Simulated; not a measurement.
## Starting-point dependence of the GW gap of SnSe (Pnma)

One-shot GW is not self-consistent; how far does the start matter for SnSe (Pnma)?

Main program and level: unnamed code; G0W0 on several functionals, plane waves, PAW.

In doubt: masses and optical values from hybrid runs of this build are listed as unsure (step 4), which bears on the screening that GW takes from such a start.

## Step 1: The structure

Symmetry: Pnma, No. 62, orthorhombic system. The conventional cell has a = 11.502 Å, b = 4.154 Å, c = 4.444 Å, α = 90.00°, β = 90.00°, γ = 90.00°. Nearest to Sn lie 5 Se at 2.77 to 3.32 Å. Se has 5 Sn at 2.77 to 3.32 Å nearest. Farther neighbours and most contacts between anions are not listed.

Geometry: measured lattice cell, ions relaxed with PBE; the structure entry is the Materials Project's. The runs that relaxed it are not among those shown. The default PAW set here is soft_2. Its files were made with PBE.

## Step 2: G0W0 on LDA

Now the one-shot GW correction: screening in the RPA, then the self-energy of the levels asked for.

This step: G0W0 on LDA, plane waves, PAW.

Input file input.yaml:

```yaml
crystal:
  lattice:
    - [11.5022, 0.0, 0.0]
    - [0.0, 4.154, 0.0]
    - [0.0, 0.0, 4.4445]
  atoms:
    - { symbol: Sn, position: [0.6180906623, 0.75, 0.397535038] }
    - { symbol: Sn, position: [0.8819093377, 0.25, 0.897535038] }
    - { symbol: Sn, position: [0.3819093377, 0.25, 0.602464962] }
    - { symbol: Sn, position: [0.1180906623, 0.75, 0.102464962] }
    - { symbol: Se, position: [0.1433532693, 0.25, 0.5232051378] }
    - { symbol: Se, position: [0.6433532693, 0.25, 0.9767948622] }
    - { symbol: Se, position: [0.3566467307, 0.75, 0.0232051378] }
    - { symbol: Se, position: [0.8566467307, 0.75, 0.4767948622] }
kpoints:
  mp_grid: { grid: [2, 4, 4] }
hamiltonian:
  xc: lda
scf:
  occupations: { method: fixed }
gw:
  n_empty_bands: 453
  ecut_chi: 96
  qp_bands: [v2, c2]
  qp_kpoints: band_edges
  screening: { model: contour_deformation }
```

On the command line:

```console
> dft run input.yaml --threads 3 --pin off --max-ram 92160MiB --backend cuda --events-out ev --progress --plain --runs-dir out --devices 1 --max-vram 13GiB
```

Numbers of over 12 decimals in the logs are rounded to 6 here.

What it wrote:

```text
GPUs: using 1 of 1 available (devices: 1).
Engine: dft, x86_64-unknown-linux-gnu
Pseudopotentials: kind: paw
Pseudopotential: Sn, paw, valence charge 14, recommended cutoff 420 eV (normal), Sn.paw
Pseudopotential: Se, paw, valence charge 16, recommended cutoff 420 eV (normal), Se.paw
Functional definition: SPW92
  exchange = slater_x
  correlation = pw_c
device memory: the entry about to start is reckoned to put 3.7 GiB on a device that reports 64.9 GiB free (of which the cap on the GPU budget leaves the run 13.0 GiB)
GPU FFT provider: cuFFT
GPU libraries: cuBLAS 13.8.2, cuFFT 12.4.0, cuSOLVER 12.3.4
Crystal: 8 atoms, lattice volume = 212.359 Å³
Basis set: ecut = 420 eV, 4145 PW (Γ)
Bands: 72, of which v1, the nominal top of the filled ones, is band 60 counted from 1 (59 counted from 0)
Symmetry: 8 space group operations
Space group: Pnma (ITA 62), of the structure as read, at distance tolerance 6.0e-5 Å
k-points: 18 of 32
Non-local potential: Sn, projectors of the file, l = 0: 2, l = 1: 2, l = 2: 2, l = 3: 2
Non-local potential: Se, projectors of the file, l = 0: 2, l = 1: 2, l = 2: 3, l = 3: 1
PAW form: soft (Blöchl's): semilocal exchange-correlation on the pseudo side does not see the compensation charge
PAW frozen core: Sn, regenerated for the run's functional, and the local potential with it (the file was generated under x = pbe(κ = 0.804, μ = 0.219515), c = pbe(β = 0.066725))
PAW frozen core: Se, regenerated for the run's functional, and the local potential with it (the file was generated under x = pbe(κ = 0.804, μ = 0.219515), c = pbe(β = 0.066725))
PAW one-centre angular grid: Sn, 590 points (default); XC on 64 Gauss nodes
PAW one-centre angular grid: Se, 590 points (default); XC on 64 Gauss nodes
Initial density: superposition of atomic densities (neutral atoms: chi_scale 0, normalization atom), corrected by the library's trained network
Initial wavefunctions: pseudopotential atomic-orbital guess
GPU buffer pool allocated for 72000 grid points (all kernels)
GPU transforms: local potential and band sums: pruned to the plane-wave sphere, on 80×27×30
Functional: x = slater, c = lda
SCF iter   1: F=—  HF=-45054.593861 eV  |F-HF|=—  |Δ(HF+E_count)|=         —  Δρ=5.34e-3  dr2=3.90e-2  ethr=1.77e-3  ⟨swp⟩=5.1  Hψ=4051  notcnv=0  defer=171
preconditioner: auto → Resta (q_TF=auto, 2.481 Å⁻¹)  ε∞=2.9  [insulator: Δε(μ)=0.820 eV  Ē_g=16.599 eV  n_scr=56 (ndim 8)  ℏωp=22.8 eV  f_vac=0.001  ε∞_Penn≈2.9]
SCF iter   2: F=—  HF=-45054.575119 eV  |F-HF|=—  |Δ(HF+E_count)|=   1.87e-2  Δρ=2.65e-3  dr2=7.90e-3  ethr=3.25e-5  ⟨swp⟩=2.9  Hψ=2245  notcnv=0  defer=174
SCF iter   3: F=—  HF=-45054.572559 eV  |F-HF|=—  |Δ(HF+E_count)|=   2.56e-3  Δρ=4.64e-4  dr2=5.75e-4  ethr=6.58e-6  ⟨swp⟩=2.0  Hψ=1950  notcnv=0  defer=174
SCF iter   4: F=—  HF=-45054.572375 eV  |F-HF|=—  |Δ(HF+E_count)|=   1.83e-4  Δρ=1.73e-4  dr2=4.88e-5  ethr=4.79e-7  ⟨swp⟩=2.0  Hψ=2268  notcnv=0  defer=172
SCF iter   5: F=—  HF=-45054.572364 eV  |F-HF|=—  |Δ(HF+E_count)|=   1.17e-5  Δρ=2.61e-5  dr2=1.25e-6  ethr=4.06e-8  ⟨swp⟩=2.0  Hψ=2268  notcnv=0  defer=129
SCF iter   6: F=—  HF=-45054.572363 eV  |F-HF|=—  |Δ(HF+E_count)|=   3.11e-7  Δρ=1.18e-5  dr2=2.04e-7  ethr=8.33e-11  ⟨swp⟩=10.4  Hψ=6187  notcnv=0
SCF iter   7: F=-45054.572363 eV  HF=-45054.572363 eV  |F-HF|=7.23e-9  |Δ(HF+E_count)|=   1.45e-7  Δρ=2.66e-6  dr2=1.26e-8  ethr=8.33e-11  ⟨swp⟩=3.0  Hψ=3098  notcnv=0
SCF 1 converged in 7 iterations: F = -45054.572363 eV  dr2 = 1.26e-8
  greatest PAW one-centre occupation: 1.000 electrons in one spin orbital (limit 2), on the Se atom at site 7 (counted from 0), in its partial waves of l = 2
device memory: the entry about to start is reckoned to put 4.6 GiB (of the 4.7 GiB reckoned in all, the device holds 0.1 GiB already) on a device that reports 65.3 GiB free (of which the cap on the GPU budget leaves the run 12.9 GiB)
NSCF: frozen V_eff on 18 k-points
the band table was solved once the SCF had ended and its energy, with any forces and stress, was formed, with the checks that follow a solve (4957 applications of the Hamiltonian). They found nothing against the state; the energy, forces and stress were not computed again (output.eigenvalues in the input reference)
device memory: the entry about to start is reckoned to put 5.7 GiB on a device that reports 65.4 GiB free (of which the cap on the GPU budget leaves the run 13.0 GiB)
NSCF: frozen V_eff on 18 k-points
G₀W₀ screening: q 1/18
[... further progress lines ...]
SCF converged after 7 iterations
Free energy (F): -45054.572363 eV
Harris-Foulkes:  -45054.572363 eV  (|F-HF|=7.23e-9)
Internal energy: -45054.572363 eV  (E = F + TS)
E sigma→0 (E₀):  -45054.572363 eV
Fermi energy:    8.498996 eV
--- Per-component energies (eV) ---
  E_band       = -1912.801531
  E_kinetic    = 1222.221447
  E_local      = -13243.790799  (includes V_loc(G=0)·N_el)
  E_nonlocal   = -2470.018766
  E_hartree    = 6959.275704
  E_xc         = -1932.889572
  E_vxc        = -790.498532  (∫ρ·V_xc dr)
  E_paw        = -23276.661524  (= ΣΔE_a)
  E_vpaw       = -549.259390  (= ΣTr[D̂ρ^β])
  E_aug_tail   = -0.002393  (compensation charges beyond the density's cutoff)
  E_ewald      = -12323.275503
  E_core_change = 10.569042  (= ΣΔE_core)
  E_smearing   = -0.000000  (= −TS)
  E_closure    = 0.000000  (closes the sum)
  Σ components = -45054.572363   (vs F -45054.572363, Δ=0.00e0)
--- Band table (eV; the first three rows and the last of 18) ---
  k-point 0: bands = [... 56 lower, 7.2320, 7.5174, 8.0167, 8.2231, 9.3396, 11.5859, 11.8111, 11.8129, ... 8 higher]
  k-point 1: bands = [... 56 lower, 7.5427, 7.6278, 8.1796, 8.4271, 9.6355, 10.0742, 10.8913, 10.9294, ... 8 higher]
  k-point 2: bands = [... 56 lower, 7.9327, 7.9327, 8.4928, 8.4928, 9.9406, 9.9406, 10.3132, 10.3132, ... 8 higher]
  k-point 17: bands = [... 56 lower, 7.2005, 7.2005, 7.2005, 7.2005, 11.1525, 11.1525, 11.1525, 11.1525, ... 8 higher]
--- G₀W₀: contour deformation, 7 samples at zero and on the imaginary axis and 1 off it, 32 q-points, 453 empty bands' worth ---
  eigenvalues of the whole cell's RPA ε∞ on this k-mesh (on a slab, of 1 + 4πα/V) = 15.8923, 17.2216, 26.7659; static W/v taken at q = 0 is 0.052954
  bands read: the sum over 513 bands ends inside a degenerate multiplet in 14 slots, whose members it reads at an even weight; the widest, k=15: bands 513 to 516 (counted from 1) at 1/4 each
  gw.qp_kpoints: band_edges: 12 of 18 stored k-points solved, in 1 pass; an edge of the gap read off the rows below is read off those points alone
    valence top: of the k-points left out ik 5 came nearest to being solved in a further pass, in band 59 (counted from 1, as in the quasiparticle table): it holds the edge there only if its correction is more favourable than any solved in that band by at least 0.672 eV; those differ by 0.152 eV
    conduction bottom: of the k-points left out ik 7 came nearest to being solved in a further pass, in band 62 (counted from 1, as in the quasiparticle table): it holds the edge there only if its correction is more favourable than any solved in that band by at least 0.660 eV; those differ by 0.095 eV
    ik  band        ε_KS         Σx   Σc(E_QP)       V_xc       Z   E_QP_lin       E_QP  E_QP is
     0    59      8.0167   -16.1306     1.3451   -14.6899  0.7379     7.9208     7.9210  root
     0    60      8.2231   -16.4405     1.3013   -15.0603  0.7412     8.1441     8.1443  root
     0    61      9.3396    -8.6700    -3.2995   -12.2570  0.7713     9.6282     9.6270  root
     0    62     11.5859    -8.6404    -4.1825   -13.2022  0.7449    11.9695    11.9652  root
     1    59      8.1796   -16.4455     1.2536   -15.1177  0.7423     8.1054     8.1055  root
     1    60      8.4271   -15.8997     0.6764   -15.2317  0.7506     8.4354     8.4354  root
     1    61      9.6355    -8.7067    -3.4877   -12.5277  0.7694     9.9706     9.9688  root
     1    62     10.0742    -9.3249    -3.3119   -12.9593  0.7677    10.3984    10.3967  root
     2    59      8.4928   -14.9939     0.3327   -14.7009  0.7560     8.5325     8.5325  root
     2    60      8.4928   -14.9939     0.3327   -14.7009  0.7560     8.5325     8.5325  root
     2    61      9.9406    -9.6367    -3.2565   -13.2102  0.7681    10.2593    10.2577  root
     2    62      9.9406    -9.6367    -3.2565   -13.2102  0.7681    10.2593    10.2577  root
     3    59      8.0431   -16.5363     1.4080   -15.0250  0.7389     7.9395     7.9398  root
     3    60      8.3766   -15.8471     0.5217   -15.3549  0.7537     8.4060     8.4060  root
     3    61      9.6944    -9.1059    -3.2148   -12.6049  0.7683     9.9798     9.9786  root
     3    62      9.7527    -8.5794    -3.5469   -12.4604  0.7699    10.0889    10.0869  root
     4    59      7.9174   -15.4165     1.0496   -14.2848  0.7442     7.8352     7.8354  root
     4    60      8.1380   -15.8174     1.0227   -14.7271  0.7455     8.0703     8.0704  root
     4    61      9.5390    -9.4605    -3.3650   -13.1856  0.7706     9.9011     9.8991  root
     4    62     10.2118    -8.7031    -3.5881   -12.6256  0.7645    10.5483    10.5462  root
     6    59      7.9696   -15.7108     0.9595   -14.6790  0.7477     7.8972     7.8973  root
     6    60      7.9696   -15.7108     0.9595   -14.6790  0.7477     7.8972     7.8973  root
     6    61      9.6507    -8.4806    -3.3758   -12.1402  0.7704     9.9358     9.9345  root
     6    62      9.6507    -8.4806    -3.3758   -12.1402  0.7704     9.9358     9.9345  root
[...]
13    59      8.1879   -16.1019     1.0572   -14.9801  0.7451     8.1232     8.1233  root
    13    60      8.1879   -16.1019     1.0572   -14.9801  0.7451     8.1232     8.1233  root
    13    61     10.4204    -9.2757    -3.6534   -13.3016  0.7615    10.7960    10.7929  root
    13    62     10.4204    -9.2757    -3.6534   -13.3016  0.7615    10.7960    10.7929  root
    15    59      7.7270   -15.0263     0.8884   -14.0722  0.7466     7.6612     7.6613  root
    15    60      7.7270   -15.0263     0.8884   -14.0722  0.7466     7.6612     7.6613  root
    15    61     10.0864    -9.8262    -3.3761   -13.5333  0.7638    10.4194    10.4174  root
    15    62     10.0864    -9.8262    -3.3761   -13.5333  0.7638    10.4194    10.4174  root
```

It took 87 s on 1 × NVIDIA H100 80GB HBM3 (shared by 6 runs) with 3 threads of AMD EPYC 7R13 (Zen 3), shared host; peak memory 2.4 GiB; 2.3 min of CPU time.

Numbers from this step:

| Property | Result |
| --- | --- |
| bands summed | 513 |
| RPA ε∞ on this mesh (eigenvalues) | 15.89, 17.22, 26.77 |
| plane waves in the screening matrix | 459 |
| q-points in the mesh | 32 |
| G0W0 gap on the mesh | 1.079 eV |
| k of the valence top | -0.5, 0, -0.5 |
| k of the conduction bottom | 0, 0, 0 |
| starting gap on the mesh | 0.8406 eV |
| Z at the valence top | 0.7559 |
| Z at the conduction bottom | 0.7713 |
| least direct G0W0 gap on the computed points | 1.483 eV |

The gap on the mesh goes from 0.84 eV to 1.08 eV, a correction of +0.24 eV. Between the two edge states, bare exchange in place of the xc potential would open the gap by 3.90 eV, and correlation takes back 3.66 eV.

## Step 3: G0W0 on PBE

The same correction from a different start measures what one shot leaves open.

This step: G0W0 on PBE, plane waves, PAW.

input.yaml: that of step 2 with these lines changed.

```diff
@@ -17,3 +17,3 @@
 hamiltonian:
-  xc: lda
+  xc: pbe
 scf:
```

What it wrote:

```text
GPUs: using 1 of 1 available (devices: 1).
[...]
GPU FFT provider: cuFFT
GPU libraries: cuBLAS 13.8.2, cuFFT 12.4.0, cuSOLVER 12.3.4
Crystal: 8 atoms, lattice volume = 212.359 Å³
Basis set: ecut = 420 eV, 4145 PW (Γ)
Bands: 72, of which v1, the nominal top of the filled ones, is band 60 counted from 1 (59 counted from 0)
[... 1 set-up line as in the run before ...]
[...]
k-points: 18 of 32
[...]
GPU buffer pool allocated for 72000 grid points (all kernels)
[...]
SCF iter   1: F=—  HF=-45976.624265 eV  |F-HF|=—  |Δ(HF+E_count)|=         —  Δρ=1.28e-3  dr2=3.31e-3  ethr=1.77e-3  ⟨swp⟩=5.0  Hψ=4053  notcnv=0  defer=172
[...]
SCF iter   7: F=-45976.622191 eV  HF=-45976.622191 eV  |F-HF|=4.89e-9  |Δ(HF+E_count)|=   1.12e-7  Δρ=1.81e-6  dr2=5.81e-9  ethr=8.33e-11  ⟨swp⟩=3.2  Hψ=3041  notcnv=0
SCF 1 converged in 7 iterations: F = -45976.622191 eV  dr2 = 5.81e-9
[...]
NSCF: frozen V_eff on 18 k-points
[...]
G₀W₀ screening: q 1/18
[... further progress lines ...]
SCF converged after 7 iterations
Free energy (F): -45976.622191 eV
[...]
Internal energy: -45976.622191 eV  (E = F + TS)
E sigma→0 (E₀):  -45976.622191 eV
Fermi energy:    8.893116 eV
[...]
--- Band table (eV; the first three rows and the last of 18) ---
  k-point 0: bands = [... 56 lower, 7.5363, 7.8724, 8.3527, 8.5623, 9.7431, 11.9965, 12.1846, 12.1983, ... 8 higher]
  k-point 1: bands = [... 56 lower, 7.8917, 7.9871, 8.5166, 8.8009, 10.0499, 10.4823, 11.2792, 11.3446, ... 8 higher]
  k-point 2: bands = [... 56 lower, 8.3161, 8.3161, 8.8808, 8.8808, 10.3580, 10.3580, 10.7024, 10.7024, ... 8 higher]
  k-point 17: bands = [... 56 lower, 7.5325, 7.5325, 7.5325, 7.5325, 11.5405, 11.5405, 11.5405, 11.5405, ... 8 higher]
[...]
0    59      8.3527   -16.1447     1.4566   -14.3546  0.7396     8.0166     8.0192  root
     0    60      8.5623   -16.4050     1.3858   -14.7017  0.7430     8.2426     8.2447  root
     0    61      9.7431    -8.5584    -3.2384   -11.7799  0.7727     9.7263     9.7263  root
     0    62     11.9965    -8.5476    -4.0925   -12.7303  0.7467    12.0870    12.0868  root
     1    59      8.5166   -16.3565     1.3175   -14.7287  0.7443     8.2044     8.2063  root
     1    60      8.8009   -15.8818     0.7599   -14.8603  0.7525     8.5382     8.5393  root
     1    61     10.0499    -8.6304    -3.4133   -12.0694  0.7707    10.0757    10.0757  root
     1    62     10.4823    -9.1823    -3.2679   -12.4780  0.7694    10.5101    10.5101  root
[...]
15    59      8.0902   -14.9801     0.9776   -13.6688  0.7485     7.7540     7.7565  root
    15    60      8.0902   -14.9801     0.9776   -13.6688  0.7485     7.7540     7.7565  root
    15    61     10.4917    -9.7102    -3.3104   -13.0588  0.7654    10.5299    10.5298  root
    15    62     10.4917    -9.7102    -3.3104   -13.0588  0.7654    10.5299    10.5298  root
```

Wall time 41 s (1 × NVIDIA H100 80GB HBM3 (shared by 6 runs) with 3 threads); peak memory 2.5 GiB.

This step gave:

```
bands summed                                 : 513
RPA ε∞ on this mesh (eigenvalues)            : 15.44, 16.83, 25.18
plane waves in the screening matrix          : 459
q-points in the mesh                         : 32
G0W0 gap on the mesh                         : 1.072 eV
k of the valence top                         : -0.5, 0, -0.5
k of the conduction bottom                   : 0, 0, 0
starting gap on the mesh                     : 0.8500 eV
Z at the valence top                         : 0.7579
Z at the conduction bottom                   : 0.7727
least direct G0W0 gap on the computed points : 1.482 eV
```

Against the run with 2×4×4 mesh, 453 empty bands, screening to 96 eV on LDA, the gap moves by −0.007 eV.

## Step 4: G0W0 on HSE06

This step: G0W0 on HSE06, plane waves, PAW.

input.yaml: that of step 3 with these lines changed.

```diff
@@ -17,3 +17,3 @@
 hamiltonian:
-  xc: pbe
+  xc: hse06
 scf:
```

What it wrote:

```text
GPUs: using 1 of 1 available (devices: 1).
[...]
davidson cushion auto → on  (no smearing: the cushion is to keep the highest requested band from converging to the state above it; pin scf.eigensolver.cushion to override)
[...]
GPU FFT provider: cuFFT
GPU libraries: cuBLAS 13.8.2, cuFFT 12.4.0, cuSOLVER 12.3.4
Crystal: 8 atoms, lattice volume = 212.359 Å³
Basis set: ecut = 420 eV, 4145 PW (Γ)
[...]
1    61     10.2293    -8.3471    -3.3975   -11.6953  0.7923    10.1800    10.1800  root
     1    62     10.6542    -8.7992    -3.3177   -12.0918  0.7918    10.6291    10.6291  root
[...]
15    59      7.7288   -14.9884     0.9340   -13.9687  0.7733     7.6430     7.6432  root
    15    60      7.7288   -14.9884     0.9340   -13.9687  0.7733     7.6430     7.6432  root
    15    61     10.6632    -9.2758    -3.3256   -12.5757  0.7882    10.6376    10.6375  root
    15    62     10.6632    -9.2758    -3.3256   -12.5757  0.7882    10.6376    10.6375  root
[key lines of the parts left out:]
Free energy (F): -45998.867724 eV
Fermi energy:    8.675014 eV
```

Wall time 2 min (1 × NVIDIA H100 80GB HBM3 (shared by 6 runs) with 3 threads); peak memory 3.1 GiB; 2.7 min of CPU time.

Numbers from this step:

* bands summed: 513
* RPA ε∞ on this mesh (eigenvalues): 12.19, 13.34, 16.70
* plane waves in the screening matrix: 459
* G0W0 gap on the mesh: 1.227 eV
* k of the valence top: -0.5, 0, -0.5
* k of the conduction bottom: 0, 0, 0
* starting gap on the mesh: 1.194 eV
* least direct G0W0 gap on the computed points: 1.671 eV

Against the run with 2×4×4 mesh, 453 empty bands, screening to 96 eV on PBE, the gap moves by +0.15 eV, while the start moved by +0.34 eV.

## Step 5: Side by side

All on the 2×4×4 mesh with 453 empty bands and screening to 96 eV. Times are wall times on 1 × NVIDIA H100 80GB HBM3 (shared by 6 runs) with 3 threads of AMD EPYC 7R13 (Zen 3), shared host, good to a factor of about two.

```tsv
start	starting gap (eV)	shift (eV)	G0W0 gap (eV)	RPA ε∞ (harmonic mean)	Z (valence, conduction)	time
LDA	0.84	+0.24	1.08	18.95	0.76, 0.77	87 s
PBE	0.85	+0.22	1.07	18.30	0.76, 0.77	41 s
HSE06	1.19	+0.03	1.23	13.83	0.78, 0.79	2 min
```

The parts of the quasiparticle energy at the two band edges (eV; QP = start + Σx + Σc − Vxc):

```tsv
run	edge	start	Σx	Σc	Vxc	Z	QP
LDA	valence top	8.50	-15.61	0.36	-15.30	0.76	8.55
LDA	conduction bottom	9.34	-8.67	-3.30	-12.26	0.77	9.63
PBE	valence top	8.89	-15.58	0.44	-14.90	0.76	8.65
PBE	conduction bottom	9.74	-8.56	-3.24	-11.78	0.77	9.73
HSE06	valence top	8.68	-15.57	0.44	-15.05	0.78	8.59
HSE06	conduction bottom	9.87	-8.23	-3.26	-11.44	0.79	9.81
```

For a hybrid start, Vxc holds its share of exact exchange.

## Step 6: What came out

```yaml
g0w0_lda: 1.08 eV (start 0.84 eV)
g0w0_pbe: 1.07 eV (start 0.85 eV)
g0w0_hse06: 1.23 eV (start 1.19 eV)
known_limits: not at the basis limit; no spin-orbit coupling; coarse k mesh
```

What this shows: The starting gaps span 0.35 eV and the G0W0 gaps 0.15 eV. Between LDA and HSE06, 0.15 eV of the 0.35 eV survives, 42 %. HSE06 screens less than LDA (ε∞ 13.83 against 18.95). Of the 0.15 eV by which its G0W0 gap is higher, the correlation part gives −0.04 eV, and exchange with the one-particle terms, which follow the orbitals, +0.19 eV. The smallest correction, +0.03 eV, is on HSE06, the start nearest to reproducing itself. Bands and cutoff are finite, so the gap is not at the basis limit. The miss can reach some tenths of an eV and take either sign; the mesh is an error of its own. The 2×4×4 mesh is coarse for this cell (its supercell is 17 Å along the shortest edge). The RPA ε∞ on it, from the LDA start, is 15.89, 17.22 and 26.77; such meshes misread the long-range screening, most where the gap is narrow. The many-body steps are scalar-relativistic: spin-orbit coupling is not in them.

[Paths, hosts, dates, memory and timing lines, banners, echoed tables and standing remarks are left out of the program output.]

[Logs are printed without paths, hosts, clocks, repeated set-up lines and the standing remarks that a program may print on its own settings, such as how far it seeks lower states.]

[Runs of the session that timed out or met a known fault of the program may be left out.]

[Cells called generated may have been cut or substituted from an entry of the Crystallography Open Database or the Materials Project.]

[Hosts, paths, dates, database ids (printed as entryN), source tags and the programs' standing remarks are cut or masked in the printed files.]
